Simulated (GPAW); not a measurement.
# A GW run on ZrS2 (P-3m1) in GPAW, with inputs changed

What do changed inputs do to GW on ZrS2 (P-3m1)?

Main program and level: GPAW 26.7.0; LDA and many-body steps on it, plane waves.

This is a report of a sequence of runs, with most program output left out.

## 1. The structure

It takes space group P-3m1 (No. 164, trigonal). Conventional cell: a = 3.691 Å, b = 3.691 Å, c = 6.041 Å, α = 90.00°, β = 90.00°, γ = 120.00°. Nearest to Zr lie 6 S at 2.57 Å. S has 3 Zr at 2.57 Å nearest. Farther neighbours and most contacts between anions are not listed.

As a file:

```
Zr S
1.0
     3.69138    0.00000    0.00000
    -1.84569    3.19683    0.00000
     0.00000    0.00000    6.04108
Zr S
1 2
Direct
  0.00000 0.00000 0.00000
  0.66667 0.33333 0.76209
  0.33333 0.66667 0.23791
```

The cell and positions are those that the Materials Project relaxed with its own functionals (PBE, PBE+U or r2SCAN), kept fixed.

## 2. Base

This step: GPAW 26.7.0; G0W0 on LDA, plane waves, PAW.

G0W0 replaces the xc potential by the self-energy, built once from these orbitals. Only a window of levels is corrected, while the sums run over the empty bands that the input names.

The input, run.py:

```python
import json
import numpy as np
from gpaw.mpi import world
from gpaw.response.g0w0 import G0W0

gw = G0W0('full.gpw',
    filename='gw',
    kpts=[0, 3],
    bands=(10, 14),
    ecut=60,
    nbands=75,
    integrate_gamma='WS',
    ppa=True)
gw.calculate()
res = {mode: {k: v for k, v in r.items() if k != 'sigma_eskwn'}
       for mode, r in gw.all_results.items()}

if world.rank == 0:
    with open('result.json', 'w') as f:
        json.dump(res, f, default=lambda x: x.tolist())
```

Started as:

```sh
mpirun -n 4 gpaw python run.py
```

Wall time 12 s (4 MPI ranks of Arm Neoverse V1, shared host); peak memory 1.1 GiB.

This step gave:

```yaml
g0w0_gap_on_the_points_computed: 2.239 eV
least_direct_g0w0_gap_on_the_computed_points: 2.856 eV
z_at_the_valence_top: 0.7755
z_at_the_conduction_bottom: 0.7893
starting_gap_on_the_mesh: 1.159 eV
k_of_the_valence_top: 0, 0, 0
k_of_the_conduction_bottom: 0.3333, 0, 0.5
```

The gap on the mesh goes from 1.16 eV to 2.24 eV, a correction of +1.08 eV.

## 3. Low response cutoff

Changes to run.py since step 2:

```diff
@@ -9,4 +9,4 @@
     bands=(10, 14),
-    ecut=60,
-    nbands=75,
+    ecut=20,
+    nbands=115,
     integrate_gamma='WS',
```

Started as:

```sh
mpirun -n 4 gpaw python run.py
```

Elapsed: 10 s, on 4 MPI ranks; peak memory 1.2 GiB.

This step gave:

- G0W0 gap on the points computed: 2.194 eV
- least direct G0W0 gap on the computed points: 2.830 eV
- Z at the valence top: 0.7996
- Z at the conduction bottom: 0.8008
- starting gap on the mesh: 1.159 eV
- k of the valence top: 0, 0, 0
- k of the conduction bottom: 0.3333, 0, 0.5

## 4. More bands than the file holds

Changes to run.py since step 3:

```diff
@@ -9,4 +9,4 @@
     bands=(10, 14),
-    ecut=20,
-    nbands=115,
+    ecut=80,
+    nbands=1401,
     integrate_gamma='WS',
```

Started as:

```sh
mpirun -n 4 gpaw python run.py
```

Run time: 13 s. Hardware: 4 MPI ranks; peak memory 0.99 GiB.

The run stopped with an error after 13 s.

The program's words: AssertionError: Increase GS-nbands or decrease chi0-nbands!

The fault put into this input: more bands than the file holds.

## 5. The runs together

Times are wall times on 4 MPI ranks of Arm Neoverse V1, shared host, good to a factor of about two.

| run | mesh | bands | screening cutoff (eV) | DFT gap (eV) | gap on the mesh (eV) | direct (eV) | time |
| --- | --- | --- | --- | --- | --- | --- | --- |
| base | 3×3×2 | 75 | 60 | 1.159 | 2.239 | 2.856 | 12 s |
| low response cutoff | 3×3×2 | 115 | 20 | 1.159 | 2.194 | 2.830 | 10 s |

## 6. Summary of results

| Quantity | Value |
| --- | --- |
| base | 2.239 eV |
| low response cutoff | 2.194 eV |
| known limits | not at the basis limit; no spin-orbit coupling; coarse k mesh |

What this shows: Low response cutoff: −0.045 eV against base (keys changed: ecut_chi and nbands; the shift is their joint effect). Bands and cutoff are finite, so the gap is not at the basis limit. The miss can reach some tenths of an eV and take either sign; the mesh is an error of its own. These stock PAW sets were not made for GW. In the G0W0 runs levels were corrected at 2 k points alone, so a gap called «on the mesh» is the least over those, and an edge elsewhere would be missed. A denser mesh or path gives a starting gap of 0.95 eV: the GW mesh misses a band edge, so its gaps are not the fundamental one. The 3×3×2 mesh is coarse for this cell, which bears on the long-range parts of exchange and screening. The many-body steps are scalar-relativistic: spin-orbit coupling is not in them.

[Paths, hosts, dates, memory and timing lines, banners, echoed tables and standing remarks are left out of the program output.]

[Logs are printed without paths, hosts, clocks, repeated set-up lines and the standing remarks that a program may print on its own settings, such as how far it seeks lower states.]

[Runs of the session that timed out or met a known fault of the program may be left out.]

[Hosts, paths, dates, database ids (printed as entryN), source tags and the programs' standing remarks are cut or masked in the printed files.]
